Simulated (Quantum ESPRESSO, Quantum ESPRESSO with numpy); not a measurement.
## KCl: deformation potentials from strained cells

What does a small strain do to the gap and valleys of KCl? The cell was relaxed beforehand at this level; its volume lies 15.1 % under that of the starting entry.

Calculated with Quantum ESPRESSO 7.5; DFT LDA, scalar-relativistic, plane waves, PseudoDojo stringent norm-conserving pseudopotentials.

This is a report of a sequence of runs, with most program output left out.

### 1. Starting point

It takes space group Pm-3m (No. 221, cubic). The conventional cell has a = 3.635 Å, b = 3.635 Å, c = 3.635 Å, α = 90.00°, β = 90.00°, γ = 90.00°. Nearest to K lie 8 Cl at 3.15 Å. Cl has 8 K at 3.15 Å nearest. Farther neighbours and most contacts between anions are not listed.

### 2. Ground state

The self-consistent density of the unstrained cell, on which its band runs build.

scf.in

```
&control
   calculation = 'scf'
   prefix = 'x'
   outdir = './tmp'
   pseudo_dir = './pseudo'
   tprnfor = .true.
   tstress = .true.
/
&system
   ibrav = 0
   nat = 2
   ntyp = 2
   ecutwfc = 72.0
   occupations = 'fixed'
   nbnd = 10
/
&electrons
   conv_thr = 1.0d-12
   mixing_beta = 0.7
   electron_maxstep = 100
/
ATOMIC_SPECIES
 K      39.0983  K.upf
 Cl     35.4500  Cl.upf
CELL_PARAMETERS angstrom
     3.635377841    0.000000000    0.000000000
     0.000000000    3.635377841    0.000000000
     0.000000000    0.000000000    3.635377841
ATOMIC_POSITIONS crystal
 K      0.000000000   0.000000000   0.000000000
 Cl     0.500000000   0.500000000   0.500000000
K_POINTS automatic
 6 6 6 0 0 0
```

Launch:

```console
OMP_NUM_THREADS=1 mpirun -n 4 pw.x -nk 4 -in scf.in > scf.out
```

Wall time 3.3 s (4 MPI ranks of Arm Neoverse V2, shared host); peak memory 0.09 GiB.

A gap read on the k-mesh alone can miss the band edges.

Numbers from this step:

```yaml
free_energy: -1264.3606 eV
energy_per_atom: -632.1803 eV
volume_per_atom: 24.02 Å³
pressure: -0.005 GPa
gap_on_the_ground_state_mesh: 5.125 eV
```

At this level the gap is 5.13 eV on the k-mesh of the self-consistent run, which can miss the band edges.

### 3. Curvature at the band edges

The curvature is taken from levels at small steps around each extremum, in 13 directions and at two step lengths.

bands.in

```
&control
  verbosity = 'high'
   calculation = 'bands'
   prefix = 'x'
   outdir = './tmp'
   pseudo_dir = './pseudo'
/
&system
  nbnd = 16
   ibrav = 0
   nat = 2
   ntyp = 2
   ecutwfc = 72.0
   occupations = 'fixed'
/
&electrons
  diago_full_acc = .true.
  diago_thr_init = 1.0d-9
   conv_thr = 1.0d-12
   mixing_beta = 0.7
   electron_maxstep = 100
/
ATOMIC_SPECIES
 K      39.0983  K.upf
 Cl     35.4500  Cl.upf
CELL_PARAMETERS angstrom
     3.635377841    0.000000000    0.000000000
     0.000000000    3.635377841    0.000000000
     0.000000000    0.000000000    3.635377841
ATOMIC_POSITIONS crystal
 K      0.000000000   0.000000000   0.000000000
 Cl     0.500000000   0.500000000   0.500000000
K_POINTS crystal
 212
   0.000000000  0.000000000  0.000000000 1
   0.004628707  0.000000000  0.000000000 1
   0.000000000  0.004628707  0.000000000 1
   0.000000000  0.000000000  0.004628707 1
   0.003272990  0.003272990  0.000000000 1
   0.003272990 -0.003272990  0.000000000 1
   0.003272990  0.000000000  0.003272990 1
   0.003272990  0.000000000 -0.003272990 1
      [... 204 more points cut here ...]
```

Launch:

```console
OMP_NUM_THREADS=1 mpirun -n 4 pw.x -nk 4 -in bands.in > bands.out
```

The job ended after 24 s (4 MPI ranks; peak memory 0.09 GiB).

Numbers from this step:

| Quantity | Value |
| --- | --- |
| gap | 5.125 eV |
| least direct gap at the extrema | 5.364 eV |

Principal masses from central differences at 0.008 and 0.03 1/Å; none where several bands meet, where no mass tensor could be fitted or where the gap at the point is too small for a parabola; 0.04 and 0.08 1/Å away from Γ, extrapolated to zero step, since the plane-wave count jumps with k. Band extrema:

```tsv
band	point	k1	k2	k3	valleys in the zone	degeneracy	E - E_VBM (eV)	direct gap there (eV)	m1 (m_e)	m2 (m_e)	m3 (m_e)	DOS mass of one valley (m_e)	conductivity mass (m_e)	non-parabolicity (1/eV)
conduction	Γ	0	0	0	1	1	5.125	5.364	0.368	0.368	0.368	0.368	0.368	-
conduction	M	0	0.5	0.5	3	1	5.877	5.877	0.525	0.578	0.578	0.56	0.559	-
valence	M	0	0.5	0.5	3	1	0	5.877	0.478	3.4	3.4	1.77	1.12	-
valence	Γ	0	0	0	1	3	-0.2384	5.364	-	-	-	-	-	-
```

The refined gap is 5.125 eV, within a few meV of the value on the ground-state mesh.

### 4. Ground state of the strained cell: uniform, +1 %

Uniform scaling of the cell gives the volume potentials and the stiffness against it.

The cell differs from the one that the last finished run ended in (a 3.635 → 3.672 Å, b 3.635 → 3.672 Å, c 3.635 → 3.672 Å).

scf.in: that of step 2 with these lines changed.

```diff
@@ -17,3 +17,3 @@
 &electrons
-   conv_thr = 1.0d-12
+   conv_thr = 1.0d-10
    mixing_beta = 0.7
@@ -25,5 +25,5 @@
 CELL_PARAMETERS angstrom
-     3.635377841    0.000000000    0.000000000
-     0.000000000    3.635377841    0.000000000
-     0.000000000    0.000000000    3.635377841
+     3.671731619    0.000000000    0.000000000
+     0.000000000    3.671731619    0.000000000
+     0.000000000    0.000000000    3.671731619
 ATOMIC_POSITIONS crystal
@@ -32,2 +32,2 @@
 K_POINTS automatic
- 6 6 6 0 0 0
+ 4 4 4 0 0 0
```

Launch:

```console
OMP_NUM_THREADS=1 mpirun -n 4 pw.x -nk 4 -in scf.in > scf.out
```

The job ended after 2.1 s (4 MPI ranks; peak memory 0.27 GiB).

The run ends at a pressure of -0.77 GPa.

### 5. Strained cell: uniform, +1 %

The levels at the band extrema in this cell.

bands.in

```
&control
  verbosity = 'high'
   calculation = 'bands'
   prefix = 'x'
   outdir = './tmp'
   pseudo_dir = './pseudo'
/
&system
  nbnd = 14
   ibrav = 0
   nat = 2
   ntyp = 2
   ecutwfc = 72.0
   occupations = 'fixed'
/
&electrons
  diago_full_acc = .true.
  diago_thr_init = 1.0d-9
   conv_thr = 1.0d-10
   mixing_beta = 0.7
   electron_maxstep = 100
/
ATOMIC_SPECIES
 K      39.0983  K.upf
 Cl     35.4500  Cl.upf
CELL_PARAMETERS angstrom
     3.671731619    0.000000000    0.000000000
     0.000000000    3.671731619    0.000000000
     0.000000000    0.000000000    3.671731619
ATOMIC_POSITIONS crystal
 K      0.000000000   0.000000000   0.000000000
 Cl     0.500000000   0.500000000   0.500000000
K_POINTS crystal
 4
   0.000000000  0.000000000  0.000000000 1
   0.000000000  0.500000000  0.500000000 1
   0.500000000  0.000000000  0.500000000 1
   0.500000000  0.500000000  0.000000000 1
```

Launch:

```console
OMP_NUM_THREADS=1 mpirun -n 4 pw.x -nk 4 -in bands.in > bands.out
```

Run time: 1.1 s. Hardware: 4 MPI ranks; peak memory 0.27 GiB.

From the highest filled level of the list; bands 1 to 8 are filled. Levels at the listed points:

```tsv
k1	k2	k3	band 6 (eV)	band 7 (eV)	band 8 (eV)	band 9 (eV)	band 10 (eV)	band 11 (eV)
0	0	0	-0.2346	-0.2346	-0.2346	4.966	6.072	6.072
0	0.5	0.5	-1.443	-1.443	0	5.866	7.124	8.768
0.5	0	0.5	-1.443	-1.443	0	5.866	7.124	8.768
0.5	0.5	0	-1.443	-1.443	0	5.866	7.124	8.768
```

### 6. Ground state of the strained cell: uniform, -1 %

The same strain reversed: the difference of the two runs gives the linear term.

The cell differs from the one that the last finished run ended in (a 3.672 → 3.599 Å, b 3.672 → 3.599 Å, c 3.672 → 3.599 Å).

scf.in: that of step 4 with these lines changed.

```diff
@@ -25,5 +25,5 @@
 CELL_PARAMETERS angstrom
-     3.671731619    0.000000000    0.000000000
-     0.000000000    3.671731619    0.000000000
-     0.000000000    0.000000000    3.671731619
+     3.599024063    0.000000000    0.000000000
+     0.000000000    3.599024063    0.000000000
+     0.000000000    0.000000000    3.599024063
 ATOMIC_POSITIONS crystal
```

Launch:

```console
OMP_NUM_THREADS=1 mpirun -n 4 pw.x -nk 4 -in scf.in > scf.out
```

The job ended after 2.1 s (4 MPI ranks; peak memory 0.27 GiB).

The run ends at a pressure of 0.98 GPa.

### 7. Strained cell: uniform, -1 %

bands.in: that of step 5 with these lines changed.

```diff
@@ -26,5 +26,5 @@
 CELL_PARAMETERS angstrom
-     3.671731619    0.000000000    0.000000000
-     0.000000000    3.671731619    0.000000000
-     0.000000000    0.000000000    3.671731619
+     3.599024063    0.000000000    0.000000000
+     0.000000000    3.599024063    0.000000000
+     0.000000000    0.000000000    3.599024063
 ATOMIC_POSITIONS crystal
```

Launch:

```console
OMP_NUM_THREADS=1 mpirun -n 4 pw.x -nk 4 -in bands.in > bands.out
```

The job ended after 1.1 s (4 MPI ranks; peak memory 0.27 GiB).

From the highest filled level of the list; bands 1 to 8 are filled. Levels at the listed points:

```tsv
k1	k2	k3	band 6 (eV)	band 7 (eV)	band 8 (eV)	band 9 (eV)	band 10 (eV)	band 11 (eV)
0	0	0	-0.242	-0.242	-0.242	5.287	5.966	5.966
0	0.5	0.5	-1.536	-1.536	0	5.875	7.186	8.784
0.5	0	0.5	-1.536	-1.536	0	5.875	7.186	8.784
0.5	0.5	0	-1.536	-1.536	0	5.875	7.186	8.784
```

### 8. Ground state of the strained cell: along z, +1 %

A stretch along z lowers the symmetry: it can split degenerate edges and shift valleys on the z axis against those on x and y.

The cell differs from the one that the last finished run ended in (a 3.599 → 3.635 Å, b 3.599 → 3.635 Å, c 3.599 → 3.672 Å).

scf.in: that of step 6 with these lines changed.

```diff
@@ -25,5 +25,5 @@
 CELL_PARAMETERS angstrom
-     3.599024063    0.000000000    0.000000000
-     0.000000000    3.599024063    0.000000000
-     0.000000000    0.000000000    3.599024063
+     3.635377841    0.000000000    0.000000000
+     0.000000000    3.635377841    0.000000000
+     0.000000000    0.000000000    3.671731619
 ATOMIC_POSITIONS crystal
```

Launch:

```console
OMP_NUM_THREADS=1 mpirun -n 4 pw.x -nk 4 -in scf.in > scf.out
```

Wall time 3 s (4 MPI ranks); peak memory 0.27 GiB; 12 s of CPU time.

The run ends at a pressure of -0.24 GPa.

### 9. Strained cell: along z, +1 %

bands.in: that of step 7 with these lines changed.

```diff
@@ -26,5 +26,5 @@
 CELL_PARAMETERS angstrom
-     3.599024063    0.000000000    0.000000000
-     0.000000000    3.599024063    0.000000000
-     0.000000000    0.000000000    3.599024063
+     3.635377841    0.000000000    0.000000000
+     0.000000000    3.635377841    0.000000000
+     0.000000000    0.000000000    3.671731619
 ATOMIC_POSITIONS crystal
```

Launch:

```console
OMP_NUM_THREADS=1 mpirun -n 4 pw.x -nk 4 -in bands.in > bands.out
```

Run time: 1.1 s. Hardware: 4 MPI ranks; peak memory 0.27 GiB; 4.1 s of CPU time.

From the highest filled level of the list; bands 1 to 8 are filled. Levels at the listed points:

```tsv
k1	k2	k3	band 6 (eV)	band 7 (eV)	band 8 (eV)	band 9 (eV)	band 10 (eV)	band 11 (eV)
0	0	0	-0.2968	-0.2339	-0.2339	5.049	6	6.045
0	0.5	0.5	-1.508	-1.476	0	5.846	7.158	8.776
0.5	0	0.5	-1.508	-1.476	0	5.846	7.158	8.776
0.5	0.5	0	-1.493	-1.493	-0.0518	5.866	7.064	8.687
```

### 10. Ground state of the strained cell: along z, -1 %

The opposite sign, so that central differences cancel the even orders.

The cell differs from the one that the last finished run ended in (c 3.672 → 3.599 Å).

scf.in: that of step 8 with these lines changed.

```diff
@@ -27,3 +27,3 @@
      0.000000000    3.635377841    0.000000000
-     0.000000000    0.000000000    3.671731619
+     0.000000000    0.000000000    3.599024063
 ATOMIC_POSITIONS crystal
```

Launch:

```console
OMP_NUM_THREADS=1 mpirun -n 4 pw.x -nk 4 -in scf.in > scf.out
```

The job ended after 3 s (4 MPI ranks; peak memory 0.27 GiB).

The run ends at a pressure of 0.34 GPa.

### 11. Strained cell: along z, -1 %

bands.in: that of step 9 with these lines changed.

```diff
@@ -28,3 +28,3 @@
      0.000000000    3.635377841    0.000000000
-     0.000000000    0.000000000    3.671731619
+     0.000000000    0.000000000    3.599024063
 ATOMIC_POSITIONS crystal
```

Launch:

```console
OMP_NUM_THREADS=1 mpirun -n 4 pw.x -nk 4 -in bands.in > bands.out
```

It took 1.1 s on 4 MPI ranks; peak memory 0.27 GiB.

From the highest filled level of the list; bands 1 to 8 are filled. Levels at the listed points:

```tsv
k1	k2	k3	band 6 (eV)	band 7 (eV)	band 8 (eV)	band 9 (eV)	band 10 (eV)	band 11 (eV)
0	0	0	-0.2981	-0.2981	-0.2324	5.137	5.942	5.994
0	0.5	0.5	-1.56	-1.525	-0.0542	5.843	7.096	8.69
0.5	0	0.5	-1.56	-1.525	-0.0542	5.843	7.096	8.69
0.5	0.5	0	-1.541	-1.541	0	5.825	7.193	8.817
```

### 12. Ground state of the strained cell: shear along [111], +1 %

A shear along [111] gives the trigonal potential and C44.

The cell differs from the one that the last finished run ended in (c 3.599 → 3.636 Å, α 90.0 → 88.8°, β 90.0 → 88.8°, γ 90.0 → 88.8°).

scf.in: that of step 10 with these lines changed.

```diff
@@ -25,5 +25,5 @@
 CELL_PARAMETERS angstrom
-     3.635377841    0.000000000    0.000000000
-     0.000000000    3.635377841    0.000000000
-     0.000000000    0.000000000    3.599024063
+     3.635377841    0.036353778    0.036353778
+     0.036353778    3.635377841    0.036353778
+     0.036353778    0.036353778    3.635377841
 ATOMIC_POSITIONS crystal
```

Launch:

```console
OMP_NUM_THREADS=1 mpirun -n 4 pw.x -nk 4 -in scf.in > scf.out
```

Wall time 2.5 s (4 MPI ranks); peak memory 0.27 GiB; 9.9 s of CPU time.

The run ends at a pressure of 0.09 GPa.

### 13. Strained cell: shear along [111], +1 %

bands.in: that of step 11 with these lines changed.

```diff
@@ -26,5 +26,5 @@
 CELL_PARAMETERS angstrom
-     3.635377841    0.000000000    0.000000000
-     0.000000000    3.635377841    0.000000000
-     0.000000000    0.000000000    3.599024063
+     3.635377841    0.036353778    0.036353778
+     0.036353778    3.635377841    0.036353778
+     0.036353778    0.036353778    3.635377841
 ATOMIC_POSITIONS crystal
```

Launch:

```console
OMP_NUM_THREADS=1 mpirun -n 4 pw.x -nk 4 -in bands.in > bands.out
```

It took 1.1 s on 4 MPI ranks; peak memory 0.27 GiB.

From the highest filled level of the list; bands 1 to 8 are filled. Levels at the listed points:

```tsv
k1	k2	k3	band 6 (eV)	band 7 (eV)	band 8 (eV)	band 9 (eV)	band 10 (eV)	band 11 (eV)
0	0	0	-0.2463	-0.2463	-0.2188	5.123	6.027	6.027
0	0.5	0.5	-1.513	-1.46	0	5.873	7.155	8.785
0.5	0	0.5	-1.513	-1.46	0	5.873	7.155	8.785
0.5	0.5	0	-1.513	-1.46	0	5.873	7.155	8.785
```

### 14. Ground state of the strained cell: shear along [111], -1 %

The cell differs from the one that the last finished run ended in (α 88.8 → 91.1°, β 88.8 → 91.1°, γ 88.8 → 91.1°).

scf.in: that of step 12 with these lines changed.

```diff
@@ -25,5 +25,5 @@
 CELL_PARAMETERS angstrom
-     3.635377841    0.036353778    0.036353778
-     0.036353778    3.635377841    0.036353778
-     0.036353778    0.036353778    3.635377841
+     3.635377841   -0.036353778   -0.036353778
+    -0.036353778    3.635377841   -0.036353778
+    -0.036353778   -0.036353778    3.635377841
 ATOMIC_POSITIONS crystal
```

Launch:

```console
OMP_NUM_THREADS=1 mpirun -n 4 pw.x -nk 4 -in scf.in > scf.out
```

Run time: 2.6 s. Hardware: 4 MPI ranks; peak memory 0.27 GiB; 10 s of CPU time.

The run ends at a pressure of 0.09 GPa.

### 15. Strained cell: shear along [111], -1 %

bands.in: that of step 13 with these lines changed.

```diff
@@ -26,5 +26,5 @@
 CELL_PARAMETERS angstrom
-     3.635377841    0.036353778    0.036353778
-     0.036353778    3.635377841    0.036353778
-     0.036353778    0.036353778    3.635377841
+     3.635377841   -0.036353778   -0.036353778
+    -0.036353778    3.635377841   -0.036353778
+    -0.036353778   -0.036353778    3.635377841
 ATOMIC_POSITIONS crystal
```

Launch:

```console
OMP_NUM_THREADS=1 mpirun -n 4 pw.x -nk 4 -in bands.in > bands.out
```

The job ended after 1.1 s (4 MPI ranks; peak memory 0.27 GiB; 4.2 s of CPU time).

From the highest filled level of the list; bands 1 to 8 are filled. Levels at the listed points:

```tsv
k1	k2	k3	band 6 (eV)	band 7 (eV)	band 8 (eV)	band 9 (eV)	band 10 (eV)	band 11 (eV)
0	0	0	-0.2513	-0.2301	-0.2301	5.122	6.027	6.027
0	0.5	0.5	-1.516	-1.457	0	5.873	7.154	8.774
0.5	0	0.5	-1.516	-1.457	0	5.873	7.154	8.774
0.5	0.5	0	-1.516	-1.457	0	5.873	7.154	8.774
```

### 16. Deformation potentials

Levels of different cells share no zero. Differences between bands need none; single edges are taken against the potential at the nuclei and a deep semicore band.

This step: DFT LDA, scalar-relativistic, plane waves, PseudoDojo stringent norm-conserving pseudopotentials (Quantum ESPRESSO with numpy post-processing).

Numbers from this step:

| Property | Result |
| --- | --- |
| bulk modulus | 29.2 GPa |
| conduction volume potential | -4.139 eV, from the deepest semicore band |
| valence volume potential | 1.219 eV, from the deepest semicore band |
| C11 | 63.5 GPa |
| C12 | 12 GPa |
| C44 | 11.6 GPa |
| effective acoustic potentials | 4.14 eV, electrons, as the scattering model takes them: the volume part, with a shear part where a uniaxial potential or b and d were obtained; below cubic symmetry the r.m.s. over the strain directions that were run, each counted once |
| volume deformation potential of the gap | -5.358 eV, dE_gap/dlnV |
| pressure coefficient of the gap | 183.2 meV/GPa |

Central differences at +-0.01; hydro per unit volume strain; trig: xy = yz = xz; mean over a degenerate set; potential at the nuclei: smooth potential under a Gaussian of 0.2 Å, mean over atoms; neither reference gives absolute potentials. Deformation, by row:

```tsv
strain	band	point	kx (Å⁻¹)	ky (Å⁻¹)	kz (Å⁻¹)	dE/d(strain), from the electrostatic potential at the nuclei (eV)	the same from the deepest semicore band (eV)	lowest branch less the mean (eV)	highest branch less the mean (eV)
hydro	conduction	Γ	0	0	0	-4.888	-4.139	-	-
hydro	valence	M	0	-0.864	-0.864	0.47	1.219	-	-
zz	conduction	Γ	0	0	0	-4.873	-4.123	-	-
zz	valence	M	0	-0.864	-0.864	2.237	2.986	-	-
zz	valence	M	-0.864	-0.864	0	-3.067	-2.318	-	-
trig	conduction	Γ	0	0	0	0.034	0.033	-	-
trig	valence	M	0	-0.864	-0.864	-0.001	-0.002	-	-
```

One per cent more volume, by uniform scaling, moves the gap of 5.13 eV by -54 meV.

### 17. Results

| Item | Value |
| --- | --- |
| bulk modulus | 29.2 GPa |
| conduction volume potential | -4.139 eV, from the deepest semicore band |
| valence volume potential | 1.219 eV, from the deepest semicore band |
| C11 | 63.5 GPa |
| C12 | 12 GPa |
| C44 | 11.6 GPa |
| effective acoustic potentials | 4.14 eV, electrons, as the scattering model takes them: the volume part, with a shear part where a uniaxial potential or b and d were obtained; below cubic symmetry the r.m.s. over the strain directions that were run, each counted once |
| volume deformation potential of the gap | -5.358 eV, dE_gap/dlnV |
| pressure coefficient of the gap | 183.2 meV/GPa |

In words: The gap changes by -5.36 eV per unit of uniform volume strain, and by 183 meV per GPa of hydrostatic pressure. Uniform shrinking of the cell opens the gap. Differences between bands need no reference. Shifts of a single edge depend on the reference, and neither one used here is absolute.

[Launcher and loader lines and one remark on files are left out of these logs.]

[Logs are printed without paths, hosts, clocks, repeated set-up lines and the standing remarks that a program may print on its own settings, such as how far it seeks lower states.]

[Hosts, paths, dates, database ids (printed as entryN), source tags and the programs' standing remarks are cut or masked in the printed files.]
